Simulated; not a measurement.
# V_O (0) in a 54-atom cell of MgO (Fm-3m), part 2 of 2

Wanted: the geometry of V_O at charge 0 in MgO (Fm-3m), and the states that it brings. We take a cell of 54 host atoms with 1 O taken out.

Plane-wave PAW DFT, r2SCAN; relaxation and single points of a defect supercell.

So far: Starting point; Geometry, r2SCAN.

## 3. Single point on the relaxed structure

Level of this step: plane-wave PAW DFT, r2SCAN; single point of a neutral defect supercell on the structure relaxed with r2SCAN; PAW set soft_1.

Defect states can disperse in a cell of this size, so the energy is taken again at a 2×2×2 shifted mesh, on the relaxed structure. This run also reports how far each state near the gap is spread.

The sampling is now a 2×2×2 shifted mesh.

Contents of q0.point/input.yaml:

```yaml
crystal:
  checkpoint: "../q0.relax.run"
  host: checkpoint
basis:
  ecutwfc: 500
  xc_grid: 2
hamiltonian:
  xc: r2scan
  pseudopotentials: { kind: paw, paw: { folder: soft_1 } }
kpoints:
  mp_grid: { grid: [2, 2, 2], shift: [0.5, 0.5, 0.5] }
scf:
  occupations: { method: fermi_dirac, width: 0.01 }
  max_iter: 60
output:
  forces: true
  eigenvalues: true
  charged_corrections:
    epsilon: 3.24
    static_epsilon: 10.37
    defect_position: [0.5, 0.5, 0.5]
  eigenstates: { localisation: true }
  populations: true
  band_densities: [{ bands: [v1, v1] }, { bands: [c1, c1] }]
  write_density: true
  write_potential: true
  volumetric_format: npy
checkpoint:
  read: "../q0.relax.run"
  write: "../q0.point.run"
  compress: false
  write_wavefunctions: false
  write_every: 100000
```

Started as:

```console
dft run input.yaml --threads 4 --pin off --max-ram 7536MiB --backend cpu --events-out ev --progress --plain --runs-dir out
```

Numbers of over 12 decimals in the logs are rounded to 6 here.

What it wrote:

```text
[...]
crystal.checkpoint: the structure is that of <dir>, a `relax` run, at its step 4: its result, under r2scan at a charge of 0 e; 53 atoms read, 0 with a starting moment; crystal.structure_sha256 for this input is
[...]
Crystal: 53 atoms, lattice volume = 525.742 Å³
Basis set: ecut = 500 eV, 13371 PW (Γ), exchange–correlation on 144×144×144 points (8 copies of the dense FFT grid, shifted against one another)
Bands: 266, of which v1, the nominal top of the filled ones, is band 213 counted from 1 (212 counted from 0)
Symmetry: 1 space group operations
[...]
k-points: 4 of 8 (time reversal used)
[...]
SCF iter   7: F=-66880.945489 eV  HF=-66880.945489 eV  |F-HF|=5.89e-9  |Δ(HF+E_count)|=   2.95e-8  Δρ=2.06e-6  dr2=1.86e-8  dr2_τ=1.65e-9  ethr=2.35e-11  ⟨swp⟩=12.0  Hψ=6832  notcnv=0
SCF 1 converged in 7 iterations: F = -66880.945489 eV  dr2 = 1.86e-8
[...]
SCF converged after 7 iterations
Free energy (F): -66880.945489 eV
[...]
Internal energy: -66880.945489 eV  (E = F + TS)
E sigma→0 (E₀):  -66880.945489 eV
Fermi energy:    11.468698 eV
[...]
--- Forces (eV/Å), atoms counted from 1 ---
  atom   1  Mg     0.00122761     0.00318723     0.00036443
  atom   2  O      0.00004866    -0.00023944    -0.00938190
  [... 13 atoms left out ...]
  atom  16  O      0.01491053    -0.01984625     0.00646890
  [... 11 atoms left out ...]
  atom  28  Mg     0.00742337     0.00579976     0.08433146
  [... 2 atoms left out ...]
  atom  31  O     -0.00204154    -0.01515887     0.01730732
  atom  32  Mg     0.00674405     0.08578178     0.00581458
  atom  33  O      0.01361263    -0.00316447     0.02132643
  atom  34  Mg    -0.08315454    -0.00313245    -0.00346243
  [... 9 atoms left out ...]
  atom  44  Mg     0.08419087     0.00279425    -0.00098954
  atom  45  O     -0.00697302     0.02093198     0.02394331
  atom  46  Mg     0.00226676    -0.08490961    -0.00590397
  [... 3 atoms left out ...]
  atom  50  Mg    -0.00330446    -0.00528064    -0.08642148
  [... 3 atoms left out ...]
  max |Σ_I F_I| component: 3.61e-2 eV/Å
--- Band table (eV) ---
[...]
[... further k-points left out ...]
--- Löwdin populations: 53 sites ---
  site symbol       q [e]
     0     Mg      8.4404
     1      O      7.4168
  [... 13 atoms left out ...]
    15      O      7.4228
  [... 11 atoms left out ...]
    27     Mg      8.5904
  [... 2 atoms left out ...]
    30      O      7.4227
    31     Mg      8.5906
    32      O      7.4227
    33     Mg      8.5906
  [... 9 atoms left out ...]
    43     Mg      8.5905
    44      O      7.4227
    45     Mg      8.5905
  [... 3 atoms left out ...]
    49     Mg      8.5905
  [... 3 atoms left out ...]
  spilling = 0.009912 (of n_electrons = 426.000000)
--- Band densities, each state counted as filled ---
  window                                       electrons  max residual (eV)  cut levels
  bands: [v1, v1]                               2.000000             1.4e-9           0
  bands: [c1, c1]                               2.000000             2.4e-4           0
```

It took 68 s on 4 threads of Arm Neoverse V1, shared host; peak memory 3.4 GiB; 4.4 min of CPU time.

Under r2SCAN at a 2×2×2 shifted mesh the largest force component on this structure is 0.09 eV/Å.

States next to the filling edge at the first k-point, on the run's own zero (eigenstates.tsv). The participation number counts the atoms that a state is spread over, of 53; bands count from 0.

```csv
spin,band,energy (eV),occupation,participation,largest share on,share
both,207,6.505,2.00,27.1,O2,0.06
both,208,6.639,2.00,26.6,O2,0.06
both,209,6.639,2.00,26.6,O2,0.06
both,210,6.897,2.00,27.6,O51,0.05
both,211,6.897,2.00,27.6,O8,0.05
both,212,9.672,2.00,12.2,Mg28,0.11
both,213,13.007,0.00,51.6,Mg28,0.02
both,214,14.190,0.00,29.1,Mg34,0.06
both,215,14.449,0.00,16.3,Mg32,0.12
both,216,14.450,0.00,16.3,Mg34,0.12
both,217,15.189,0.00,48.9,Mg28,0.03
```

Under r2SCAN at the first k-point of a 2×2×2 shifted mesh, the highest filled state is spread over 12 of 53 atoms, and the lowest empty one, 3.33 eV above it, is spread over 52 of 53 atoms.

Valence electrons by atom (Löwdin), nearest atoms first, with the excess over far atoms of the same element, which can also hold differences between inequivalent host sites (the log counts sites from 0):

```csv
atom,distance from the centre (Å),electrons,excess
Mg50,2.16,8.591,0.149
Mg34,2.16,8.591,0.149
Mg32,2.16,8.591,0.149
Mg46,2.16,8.590,0.149
Mg44,2.17,8.591,0.149
Mg28,2.17,8.590,0.148
O33,3.02,7.423,0.004
O45,3.03,7.423,0.004
```

Smooth density of the highest filled band in the ac plane at fractional y = 0.500, through the centre, with atoms of O within 0.45 Å of it.

Ten even steps from '_' (0.00 Å⁻³) to '@' (0.14 Å⁻³), each cell a mean:
```
__________________________________________________
____..__________________..________________________
____..--________________--..______________________
______::--::__________..==::______________________
________==**..________..**==______________________
________..::____________..::______________________
__________________....____________________________
________________..::----::..______________________
______________..--==++++==--..____________________
______________..--++######**==::__________________
________..____..--**%%@@@@%%**==..____::__________
____..--++++____::++##@@@@@@%%++--____--**--::____
______..::==..__..--**%%@@@@%%##==..____==::..____
__________________..==**%%%%%%##++::______________
____________________..--++******==::..____________
______________________..::--====--..______________
__________________________..::::..________________
__________________________________________________
______________________::++::__________--++..______
________________________++==__________::**::______
________________________--::______________::::____
________________________....________________..____
__________________________________________________
__________________________________________________
```
Columns run along a (9.1 Å), rows up along c (9.1 Å). Atoms in or near the plane, at fractional coordinates: O at (0.17, 0.17), O at (0.17, 0.50), O at (0.17, 0.83), O at (0.50, 0.17), O at (0.50, 0.83), O at (0.83, 0.17), O at (0.83, 0.50), O at (0.83, 0.83).

Smooth density of the lowest empty band in the ac plane at fractional y = 0.500, through the centre, with atoms of O within 0.45 Å of it.

Ten steps, logarithmic in the rise over the least value, from '_' (0.000 Å⁻³) to '@' (0.054 Å⁻³), each cell a mean:
```
++====----====----::....::----------::..::--==++++
++--::--::::--==--....----::--==--::__::--..--++++
==::==####==::----..==####++::----::__++##**::--==
==::==%%@@%%::--==::--%%@@%%++::----..++%%@@**..--
==--::##@@%%==::====::++%%##++::::--::::**%%##::::
--==--::++++::--++++++::--==--..::----::::====....
--====--::..--++******++--..__..::------::..____::
--------====++**######**++==::::::----------------
--::..::--==**##########**++==--::::....::--------
::__::==::--++**######****++====--..__::--::------
::..++%%##----++**##****++++++++==::__==##**--::--
--..++%%@@##..==++****++++++++++++==__++%%@@**::--
--::--##%%##::..==++++++++++******++--::%%@@##--::
--------++++..__--====++++**########++----**++::..
--==----::..__..::--==++++**########**++--::....::
------------::::::::--==++**########**++==----::--
--::..::----------::..::--++**####**++--------==--
--....::..::------..__....--++****++::::--::::====
--..++##**--::----..--++**++::==++==__**%%##--::==
--..++%%@@**..::--::--##@@%%++::==--..**@@@@**::--
==--::##%%##--..----::++%%@@##::----::==%%@@##::--
++==--::++++::..------::==**++..::----::--++++::==
++++++--....__..--------::..__..::--==----::::--==
++++++====------------------::::--------======++++
```
Columns run along a (9.1 Å), rows up along c (9.1 Å). Atoms in or near the plane, at fractional coordinates: O at (0.17, 0.17), O at (0.17, 0.50), O at (0.17, 0.83), O at (0.50, 0.17), O at (0.50, 0.83), O at (0.83, 0.17), O at (0.83, 0.50), O at (0.83, 0.83).

Valence density in the ac plane at fractional y = 0.500, through the centre, with atoms of O within 0.45 Å of it. It is the smooth field of the valence electrons, not physical close to the nuclei.

Ten even steps from '0' (0.1 e/Å³) to '9' (7.5 e/Å³), each cell a mean:
```
0000000000000000000000000
0011000000011000000110000
0025410000145200000353100
0027951000159720000388300
0003761000026730000157410
0000221000001210000012210
0000000000000000000000000
0000000000000000000000000
0000000000000000000000000
0011000000000000000110000
0025410000000000000353100
0027951000000000000398300
0003761000000000000157410
0000221000000000000012210
0000000000000000000000000
0000000000000000000000000
0000000000000000000000000
0011000000011000000110000
0025410000145200000353100
0027951000159610000388300
0003761000026730000158410
0000221000001320000012210
0000000000000000000000000
0000000000000000000000000
```
Columns run along a (9.1 Å), rows up along c (9.1 Å). Atoms in or near the plane, at fractional coordinates: O at (0.17, 0.17), O at (0.17, 0.50), O at (0.17, 0.83), O at (0.50, 0.17), O at (0.50, 0.83), O at (0.83, 0.17), O at (0.83, 0.50), O at (0.83, 0.83).

From the caveats of place-levels on the r2SCAN run of this state at a 2×2×2 shifted mesh, each cut to its opening words:

- charge 0: its alignment with the host at atomic sites is doubtful: the cell is too small to show whether the defect's potential has decayed: take a larger one

## 4. Results

| Item | Value |
| --- | --- |
| charge | 0 |
| total moment | none, the run has no spin polarisation |
| energy gained in the first finished relaxation of this state as set up | 0.72 eV, from the randomly displaced start |
| largest displacement from the ideal sites | 0.03 Å |
| atoms nearest to the centre | Mg 2.16, Mg 2.16, Mg 2.16, Mg 2.16, Mg 2.17, Mg 2.17 Å |
| highest filled state at the first k-point | spread over 12 of 53 atoms |
| lowest empty state at the first k-point | 3.33 eV above it, spread over 52 of 53 atoms |

**Reading.** At charge 0 the cell relaxes by 0.72 eV from its start (a figure that depends in part on that start) in its first finished relaxation; after the last one (r2SCAN) atoms stand up to 0.03 Å from the ideal sites; at the first k-point the highest filled state is spread over 12 of 53 atoms and the lowest empty one lies 3.33 eV above it. place-levels (r2SCAN) holds charge 0 at 0 μB, and puts (+1/0) at 3.05 eV and (0/−1) at 5.28 eV (with band filling) above the valence top, with a gap of 5.23 eV. The energy fell by 0.719 eV from the randomly displaced start; against the sites as typed, Mg50 ends farthest off, by 0.03 Å, once the mean shift is taken out. What this leaves open: r2SCAN makes the gap too small and tends to spread out bound carriers.

[Logs are printed without paths, hosts, clocks, repeated set-up lines and the standing remarks that a program may print on its own settings, such as how far it seeks lower states.]

[Hosts, paths, dates, database ids (printed as entryN), source tags and the programs' standing remarks are cut or masked in the printed files.]

[A defect's name tells the site on which it was built; relaxed atoms can leave that site.]

[For some hosts the program warned that the k-mesh of the response run may be too coarse for force constants and the static dielectric constant; such warnings are not shown here.]
